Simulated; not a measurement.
# Bi2Te2Pb2S3 (Saddlebackite 9 layer): what the settings do to the optical spectrum

Aim: to see which settings the spectrum of Bi2Te2Pb2S3 (Saddlebackite 9 layer) depends on, and what each costs. The cell comes from an older database entry, whose edges can differ from later determinations, mostly by under a per cent.

Method: DFT, PBE, plane-wave PAW, default files, scalar-relativistic, independent-particle optical response without local fields.

Report form: the programs' logs are mostly left out.

## (1) Set-up

The structure is trigonal, space group P-3m1 (No. 164). The conventional cell has a = 4.258 Å, b = 4.258 Å, c = 16.943 Å, α = 90.00°, β = 90.00°, γ = 120.00°. Bi has 3 S at 3.02 Å and 3 Te at 3.04 Å nearest. Nearest to Pb lie 6 S at 2.99 to 3.00 Å. Nearest to Te lie 3 Bi at 3.04 Å. Nearest to S lie 6 Pb at 3.00 Å. Nearest to S lie 3 Pb at 2.99 Å and 3 Bi at 3.02 Å. Farther neighbours and most contacts between anions are not listed.

Structure file:

```cif
data_structure
_symmetry_space_group_name_H-M 'P-3m1'
_symmetry_Int_Tables_number 164
_cell_length_a 4.2579
_cell_length_b 4.2579
_cell_length_c 16.9431
_cell_angle_alpha 90.000
_cell_angle_beta 90.000
_cell_angle_gamma 120.000
_cell_volume 266.02
loop_
_atom_site_label
_atom_site_type_symbol
_atom_site_symmetry_multiplicity
_atom_site_Wyckoff_symbol
_atom_site_fract_x
_atom_site_fract_y
_atom_site_fract_z
_atom_site_occupancy
Bi1 Bi 2 c 0.00000 0.00000 0.80523 1
Pb1 Pb 2 d 0.66667 0.33333 0.39877 1
Te1 Te 2 d 0.66667 0.33333 0.08940 1
S1 S 1 b 0.00000 0.00000 0.50000 1
S2 S 2 d 0.66667 0.33333 0.70183 1
```

## (2) Spectrum

With the density converged, the vertical transitions are summed over the zone.

input.yaml reads:

```yaml
crystal:
  lattice:
    - [4.25788, 0.0, 0.0]
    - [-2.12894, 3.6874322463, 0.0]
    - [0.0, 0.0, 16.9431]
  atoms:
    - { symbol: Bi, position: [0.0, 0.0, 0.80523] }
    - { symbol: Bi, position: [0.0, 0.0, 0.19477] }
    - { symbol: Pb, position: [0.6666666667, 0.3333333333, 0.39877] }
    - { symbol: Pb, position: [0.3333333333, 0.6666666667, 0.60123] }
    - { symbol: Te, position: [0.6666666667, 0.3333333333, 0.0894] }
    - { symbol: Te, position: [0.3333333333, 0.6666666667, 0.9106] }
    - { symbol: S, position: [0.0, 0.0, 0.5] }
    - { symbol: S, position: [0.6666666667, 0.3333333333, 0.70183] }
    - { symbol: S, position: [0.3333333333, 0.6666666667, 0.29817] }
kpoints:
  mp_grid: { grid: [6, 6, 2] }
scf:
  occupations: { method: fixed }
hamiltonian:
  xc: pbe
  pseudopotentials: { kind: paw }
output:
  optics:
    e_range: [0, 12]
    de: 0.05
    sigma: 0.15
    nscf_kmesh: { grid: [9, 9, 2] }
    bands: { spectra_wanted_up_to: 12 }
```

Started as:

```sh
dft run input.yaml --threads 4 --pin off --max-ram 8192MiB --backend cpu --events-out ev --progress --plain --runs-dir out
```

Elapsed: 2.9 min, on 4 threads of AMD EPYC 9R14 (Zen 4), shared host; peak memory 2.7 GiB.

Numbers from this step:

- electronic dielectric constant ε∞, mean over x, y and z (by symmetry where fewer were run): 20.44
- absorption onset, first axis (α over 10⁴ cm⁻¹, or the direct gap if that lies higher): 0.9093 eV
- main peak of Im epsilon, first axis: 2.370 eV
- photocurrent from vertical transitions in a film 500 nm thick on a perfect mirror (two passes), AM1.5G, no front reflection, all carriers collected: 54.03 mA/cm²
- least direct gap on the mesh: 0.3806 eV
- bands summed: 127
- spectra valid up to: 19.05 eV
- program's estimate of the k-sum error in Im epsilon: 0.12 %
- electrons in the f-sum: 63.55

Im ε against photon energy; read off at these points:

| photon energy (eV) | E ∥ x or y | E ∥ z |
| --- | --- | --- |
| 0.00 | 0 | 0 |
| 0.50 | 0.0927 | 0.753 |
| 1.00 | 1.55 | 1.41 |
| 1.50 | 9.04 | 8.48 |
| 2.00 | 30.2 | 12.9 |
| 2.35 | 46.8 | 33.5 |
| 2.50 | 45.0 | 45.8 |
| 2.60 | 41.5 | 50.0 |
| 3.00 | 23.2 | 31.9 |
| 3.50 | 15.5 | 16.9 |
| 4.00 | 8.62 | 9.13 |
| 4.50 | 4.93 | 5.12 |
| 5.00 | 3.50 | 3.32 |
| 5.50 | 2.86 | 2.48 |
| 6.00 | 2.30 | 2.40 |
| 6.50 | 2.44 | 2.83 |
| 7.00 | 3.32 | 3.28 |
| 7.50 | 4.96 | 4.36 |
| 8.00 | 3.68 | 4.23 |
| 8.50 | 3.03 | 3.75 |
| 9.00 | 2.35 | 2.42 |
| 9.50 | 2.13 | 2.11 |
| 10.00 | 1.70 | 1.87 |
| 10.50 | 1.66 | 1.72 |
| 11.00 | 1.58 | 1.48 |
| 11.50 | 1.32 | 1.29 |
| 12.00 | 1.16 | 1.04 |

The Im ε (E ∥ x or y) has its highest peak at 2.35 eV. 

## (3) Bands for a narrow window

The geometry of step 2 again, with the band count changed.

How many empty bands does the window need?

Edit input.yaml of step 2 so:

```diff
@@ -28,2 +28,2 @@
     nscf_kmesh: { grid: [9, 9, 2] }
-    bands: { spectra_wanted_up_to: 12 }
+    bands: { spectra_wanted_up_to: 10 }
```

It took 2.6 min on 4 threads; peak memory 2.6 GiB; 8.5 min of CPU time.

Numbers from this step:

```
bands summed           : 114
spectra valid up to    : 16.24 eV
electrons in the f-sum : 59.06
```

The runs together, line E ∥ x or y. Table of Im ε, E ∥ x or y by photon energy; read off at these points:

| photon energy (eV) | base run | bands for a narrow window |
| --- | --- | --- |
| 0.250 | 0.00198 | 0.00198 |
| 0.500 | 0.0927 | 0.0927 |
| 0.750 | 0.527 | 0.527 |
| 1.000 | 1.55 | 1.55 |
| 1.250 | 3.75 | 3.75 |
| 1.500 | 9.04 | 9.04 |
| 1.750 | 16.0 | 16.0 |
| 2.000 | 30.2 | 30.2 |
| 2.250 | 45.5 | 45.5 |
| 2.350 | 46.8 | 46.8 |
| 2.500 | 45.0 | 45.0 |
| 2.750 | 33.8 | 33.8 |
| 3.000 | 23.2 | 23.2 |
| 3.250 | 19.3 | 19.3 |
| 3.500 | 15.5 | 15.5 |
| 3.750 | 11.5 | 11.5 |
| 4.000 | 8.62 | 8.62 |
| 4.250 | 6.47 | 6.47 |
| 4.500 | 4.93 | 4.93 |
| 4.750 | 4.24 | 4.24 |
| 5.000 | 3.50 | 3.50 |
| 5.250 | 3.18 | 3.18 |
| 5.500 | 2.86 | 2.86 |
| 5.750 | 2.44 | 2.44 |
| 6.000 | 2.30 | 2.30 |
| 6.250 | 2.35 | 2.35 |
| 6.500 | 2.44 | 2.44 |
| 6.750 | 2.75 | 2.75 |
| 7.000 | 3.32 | 3.32 |
| 7.250 | 4.67 | 4.67 |
| 7.500 | 4.96 | 4.96 |
| 7.750 | 4.29 | 4.29 |
| 8.000 | 3.68 | 3.68 |
| 8.250 | 3.27 | 3.27 |
| 8.500 | 3.03 | 3.03 |
| 8.750 | 2.62 | 2.62 |
| 9.000 | 2.35 | 2.35 |
| 9.250 | 2.24 | 2.24 |
| 9.500 | 2.13 | 2.13 |
| 9.750 | 1.89 | 1.89 |
| 10.000 | 1.70 | 1.70 |
| 10.250 | 1.66 | - |
| 10.500 | 1.66 | - |
| 10.750 | 1.66 | - |
| 11.000 | 1.58 | - |
| 11.250 | 1.43 | - |
| 11.500 | 1.32 | - |
| 11.750 | 1.33 | - |
| 12.000 | 1.16 | - |

ε∞ stays at 20.4, the least direct gap stays at 0.381 eV, the onset stays at 0.909 eV and the main peak stays at 2.37 eV, at about the same cost. ε∞ holds because the program estimates the missing bands; the summed bands alone give 20.3 against 20.3.

## (4) Strain, x +2.0 %

How does the response follow a deformation of the cell?

Edit input.yaml of step 3 so:

```diff
@@ -2,4 +2,4 @@
   lattice:
-    - [4.25788, 0.0, 0.0]
-    - [-2.12894, 3.6874322463, 0.0]
+    - [4.3430376, 0.0, 0.0]
+    - [-2.1715188, 3.6874322463, 0.0]
     - [0.0, 0.0, 16.9431]
@@ -27,3 +27,3 @@
     sigma: 0.15
-    nscf_kmesh: { grid: [9, 9, 2] }
-    bands: { spectra_wanted_up_to: 10 }
+    nscf_kmesh: { grid: [8, 8, 2] }
+    bands: { spectra_wanted_up_to: 12 }
```

Run time: 3.8 min. Hardware: 4 threads; peak memory 3.9 GiB; 13 min of CPU time.

Numbers from this step:

| Quantity | Value |
| --- | --- |
| electronic dielectric constant ε∞, mean over x, y and z (by symmetry where fewer were run) | 20.28 |
| absorption onset, first axis (α over 10⁴ cm⁻¹, or the direct gap if that lies higher) | 0.8766 eV |
| main peak of Im epsilon, first axis | 2.347 eV |
| photocurrent from vertical transitions in a film 500 nm thick on a perfect mirror (two passes), AM1.5G, no front reflection, all carriers collected | 54.82 mA/cm² |
| least direct gap on the mesh | 0.3679 eV |
| bands summed | 127 |
| spectra valid up to | 18.86 eV |
| program's estimate of the k-sum error in Im epsilon | 0.75 % |
| electrons in the f-sum | 63.17 |

The atoms keep their fractional positions in the strained cell; they aren't relaxed.

The runs together, line E ∥ z. The Im ε, E ∥ z by photon energy; read off at these points:

| photon energy (eV) | base run | strain, x +2.0 % |
| --- | --- | --- |
| 0.00 | 0 | 0 |
| 0.50 | 0.753 | 0.792 |
| 1.00 | 1.41 | 1.36 |
| 1.50 | 8.48 | 8.52 |
| 2.00 | 12.9 | 13.9 |
| 2.50 | 45.8 | 45.7 |
| 2.60 | 50.0 | 49.0 |
| 3.00 | 31.9 | 30.4 |
| 3.50 | 16.9 | 15.9 |
| 4.00 | 9.13 | 8.55 |
| 4.50 | 5.12 | 4.83 |
| 5.00 | 3.32 | 3.13 |
| 5.50 | 2.48 | 2.44 |
| 6.00 | 2.40 | 2.28 |
| 6.50 | 2.83 | 2.76 |
| 7.00 | 3.28 | 3.53 |
| 7.50 | 4.36 | 4.27 |
| 8.00 | 4.23 | 4.16 |
| 8.50 | 3.75 | 3.56 |
| 9.00 | 2.42 | 2.41 |
| 9.50 | 2.11 | 2.10 |
| 10.00 | 1.87 | 1.85 |
| 10.50 | 1.72 | 1.74 |
| 11.00 | 1.48 | 1.49 |
| 11.50 | 1.29 | 1.31 |
| 12.00 | 1.04 | 1.07 |

ε∞ goes from 20.4 to 20.3, the least direct gap goes from 0.381 to 0.368 eV, the onset goes from 0.909 to 0.877 eV and the main peak goes from 2.37 to 2.35 eV, at 1.3 times the base run's time.

## (5) Denser mesh, 12×12×2

A change of the response mesh tests the sum over the zone.

Edit input.yaml of step 4 so:

```diff
@@ -2,4 +2,4 @@
   lattice:
-    - [4.3430376, 0.0, 0.0]
-    - [-2.1715188, 3.6874322463, 0.0]
+    - [4.25788, 0.0, 0.0]
+    - [-2.12894, 3.6874322463, 0.0]
     - [0.0, 0.0, 16.9431]
@@ -27,3 +27,3 @@
     sigma: 0.15
-    nscf_kmesh: { grid: [8, 8, 2] }
+    nscf_kmesh: { grid: [12, 12, 2] }
     bands: { spectra_wanted_up_to: 12 }
```

The job ended after 4.9 min (4 threads; peak memory 3.7 GiB; 15 min of CPU time).

Numbers from this step:

```
electronic dielectric constant ε∞, mean over x, y and z (by symmetry where fewer were run)                                                          : 20.44
absorption onset, first axis (α over 10⁴ cm⁻¹, or the direct gap if that lies higher)                                                               : 0.9092 eV
main peak of Im epsilon, first axis                                                                                                                 : 2.370 eV
photocurrent from vertical transitions in a film 500 nm thick on a perfect mirror (two passes), AM1.5G, no front reflection, all carriers collected : 54.02 mA/cm²
least direct gap on the mesh                                                                                                                        : 0.3806 eV
spectra valid up to                                                                                                                                 : 19.05 eV
program's estimate of the k-sum error in Im epsilon                                                                                                 : 0.06 %
electrons in the f-sum                                                                                                                              : 63.56
```

The runs together, line E ∥ x or y. Table of Im ε, E ∥ x or y by photon energy; read off at these points:

| photon energy (eV) | base run | denser mesh, 12×12×2 |
| --- | --- | --- |
| 0.00 | 0 | 0 |
| 0.50 | 0.0927 | 0.0920 |
| 1.00 | 1.55 | 1.55 |
| 1.50 | 9.04 | 9.04 |
| 2.00 | 30.2 | 30.2 |
| 2.35 | 46.8 | 46.8 |
| 2.50 | 45.0 | 45.0 |
| 3.00 | 23.2 | 23.2 |
| 3.50 | 15.5 | 15.5 |
| 4.00 | 8.62 | 8.62 |
| 4.50 | 4.93 | 4.93 |
| 5.00 | 3.50 | 3.50 |
| 5.50 | 2.86 | 2.86 |
| 6.00 | 2.30 | 2.30 |
| 6.50 | 2.44 | 2.43 |
| 7.00 | 3.32 | 3.32 |
| 7.50 | 4.96 | 4.96 |
| 8.00 | 3.68 | 3.68 |
| 8.50 | 3.03 | 3.03 |
| 9.00 | 2.35 | 2.35 |
| 9.50 | 2.13 | 2.13 |
| 10.00 | 1.70 | 1.70 |
| 10.50 | 1.66 | 1.66 |
| 11.00 | 1.58 | 1.58 |
| 11.50 | 1.32 | 1.32 |
| 12.00 | 1.16 | 1.16 |

ε∞ stays at 20.4, the least direct gap stays at 0.381 eV, the onset stays at 0.909 eV and the main peak stays at 2.37 eV, at 1.7 times the base run's time.

## (6) Bands of the ground state alone

Transitions reach only as high as the empty bands summed, and the bands left out also lower the static response.

Edit input.yaml of step 5 so:

```diff
@@ -19,2 +19,3 @@
   occupations: { method: fixed }
+  n_extra_bands: 13
 hamiltonian:
@@ -27,3 +28,3 @@
     sigma: 0.15
-    nscf_kmesh: { grid: [12, 12, 2] }
-    bands: { spectra_wanted_up_to: 12 }
+    nscf_kmesh: { grid: [9, 9, 2] }
+    bands: scf
```

Elapsed: 56 s, on 4 threads; peak memory 1.5 GiB.

Numbers from this step:

| Quantity | Value |
| --- | --- |
| electronic dielectric constant ε∞, mean over x, y and z (by symmetry where fewer were run) | 19.50 |
| absorption onset, first axis (α over 10⁴ cm⁻¹, or the direct gap if that lies higher) | 0.9053 eV |
| main peak of Im epsilon, first axis | 2.369 eV |
| bands summed | 67 |
| spectra valid up to | 4.391 eV |
| program's estimate of the k-sum error in Im epsilon | 0.32 % |
| electrons in the f-sum | 36.42 |

The runs together, line E ∥ x or y. The Im ε, E ∥ x or y by photon energy; read off at these points:

| photon energy (eV) | base run | bands of the ground state alone |
| --- | --- | --- |
| 0.00 | 0 | 0 |
| 0.50 | 0.0927 | 0.0938 |
| 1.00 | 1.55 | 1.55 |
| 1.50 | 9.04 | 9.07 |
| 2.00 | 30.2 | 30.3 |
| 2.35 | 46.8 | 46.9 |
| 2.50 | 45.0 | 45.0 |
| 3.00 | 23.2 | 23.2 |
| 3.50 | 15.5 | 15.5 |
| 4.00 | 8.62 | 8.61 |
| 4.50 | 4.93 | - |
| 5.00 | 3.50 | - |
| 5.50 | 2.86 | - |
| 6.00 | 2.30 | - |
| 6.50 | 2.44 | - |
| 7.00 | 3.32 | - |
| 7.50 | 4.96 | - |
| 8.00 | 3.68 | - |
| 8.50 | 3.03 | - |
| 9.00 | 2.35 | - |
| 9.50 | 2.13 | - |
| 10.00 | 1.70 | - |
| 10.50 | 1.66 | - |
| 11.00 | 1.58 | - |
| 11.50 | 1.32 | - |
| 12.00 | 1.16 | - |

ε∞ goes from 20.4 to 19.5, the least direct gap stays at 0.381 eV, the onset goes from 0.909 to 0.905 eV and the main peak stays at 2.37 eV, in 32 % of the base run's time. This run lacks the estimate for the higher bands; the summed bands alone gave 20.3 in the other.

## (7) Another setting tried

In this try the input is made faulty on purpose, to show what that does.

Edit input.yaml of step 6 so:

```diff
@@ -19,3 +19,3 @@
   occupations: { method: fixed }
-  n_extra_bands: 13
+  max_iter: 60
 hamiltonian:
@@ -29,2 +29,3 @@
     nscf_kmesh: { grid: [9, 9, 2] }
-    bands: scf
+    bands: { spectra_wanted_up_to: 12 }
+    CSHIFT: true
```

Run time: 0.03 s. Hardware: 4 threads; peak memory 0.036 GiB.

The run ended with an error.

The program's message: “Error: YAML parse error: error: line 31 column 5: unknown field `CSHIFT`, expected one of e_range, de, sigma, scheme, scissors, drude_damping, nscf_kmesh, kdotp_interpolation, bands, direct_gap_floor, …”

The change that led to it: output.optics.CSHIFT = true.

The base run's input doesn't have this fault.

## (8) The ladder

Missteps, static runs and runs along another axis are left out of this table.

Times are for 4 threads of AMD EPYC 9R14 (Zen 4), shared host. The runs compared:

| no. | run | electronic dielectric constant ε∞, mean over x, y and z (by symmetry where fewer were run) | absorption onset, first axis (α over 10⁴ cm⁻¹, or the direct gap if that lies higher) (eV) | least direct gap on the mesh (eV) | main peak of Im epsilon, first axis (eV) | time | memory (GiB) |
| --- | --- | --- | --- | --- | --- | --- | --- |
| 1 | spectrum | 20.44 | 0.9093 | 0.3806 | 2.370 | 2.9 min | 2.7 |
| 2 | bands for a narrow window | 20.44 | 0.9093 | 0.3806 | 2.370 | 2.6 min | 2.6 |
| 3 | strain, x +2.0 % | 20.28 | 0.8766 | 0.3679 | 2.347 | 3.8 min | 3.9 |
| 4 | denser mesh, 12×12×2 | 20.44 | 0.9092 | 0.3806 | 2.370 | 4.9 min | 3.7 |
| 5 | bands of the ground state alone | 19.50 | 0.9053 | 0.3806 | 2.369 | 56 s | 1.5 |

## (9) Summary of results

| Item | Value |
| --- | --- |
| electronic dielectric constant ε∞, mean over x, y and z (by symmetry where fewer were run) (independent particles) | 20.4 |
| absorption onset, first axis (α over 10⁴ cm⁻¹, or the direct gap if that lies higher) | 0.909 eV |
| main peak of Im epsilon, first axis | 2.37 eV |
| photocurrent from vertical transitions in a film 500 nm thick on a perfect mirror (two passes), AM1.5G, no front reflection, all carriers collected | 54.0 mA/cm² |

ε∞, missteps apart, moves most in “bands of the ground state alone, against the summed bands alone” (-4 %). It changes by under 1 % in “strain, x +2.0 %”, “bands for a narrow window” and “denser mesh, 12×12×2”. The absorption coefficient passes 10⁴ cm⁻¹ only at 0.91 eV, 0.53 eV above the least direct gap: the lowest transitions are weak or forbidden for this polarisation, or few states take part. Across the runs of step 8 the electronic dielectric constant ε∞, mean over x, y and z (by symmetry where fewer were run) runs from 19.5 (bands of the ground state alone) to 20.4 (bands for a narrow window), while the wall time spans a factor of 5.2. Excitons and phonon-assisted transitions are missing, and so are local fields; PBE gaps are as a rule too small, which pulls the onset down and ε∞ up, while the missing spin-orbit coupling works the other way with such heavy atoms. In the base run ε includes the program's bounded estimate of what the bands above those summed add. Spin-orbit coupling is left out although heavy atoms are present.

[Logs are printed without paths, hosts, clocks, repeated set-up lines and the standing remarks that a program may print on its own settings, such as how far it seeks lower states.]

[Hosts, paths, dates, database ids (printed as entryN), source tags and the programs' standing remarks are cut or masked in the printed files.]
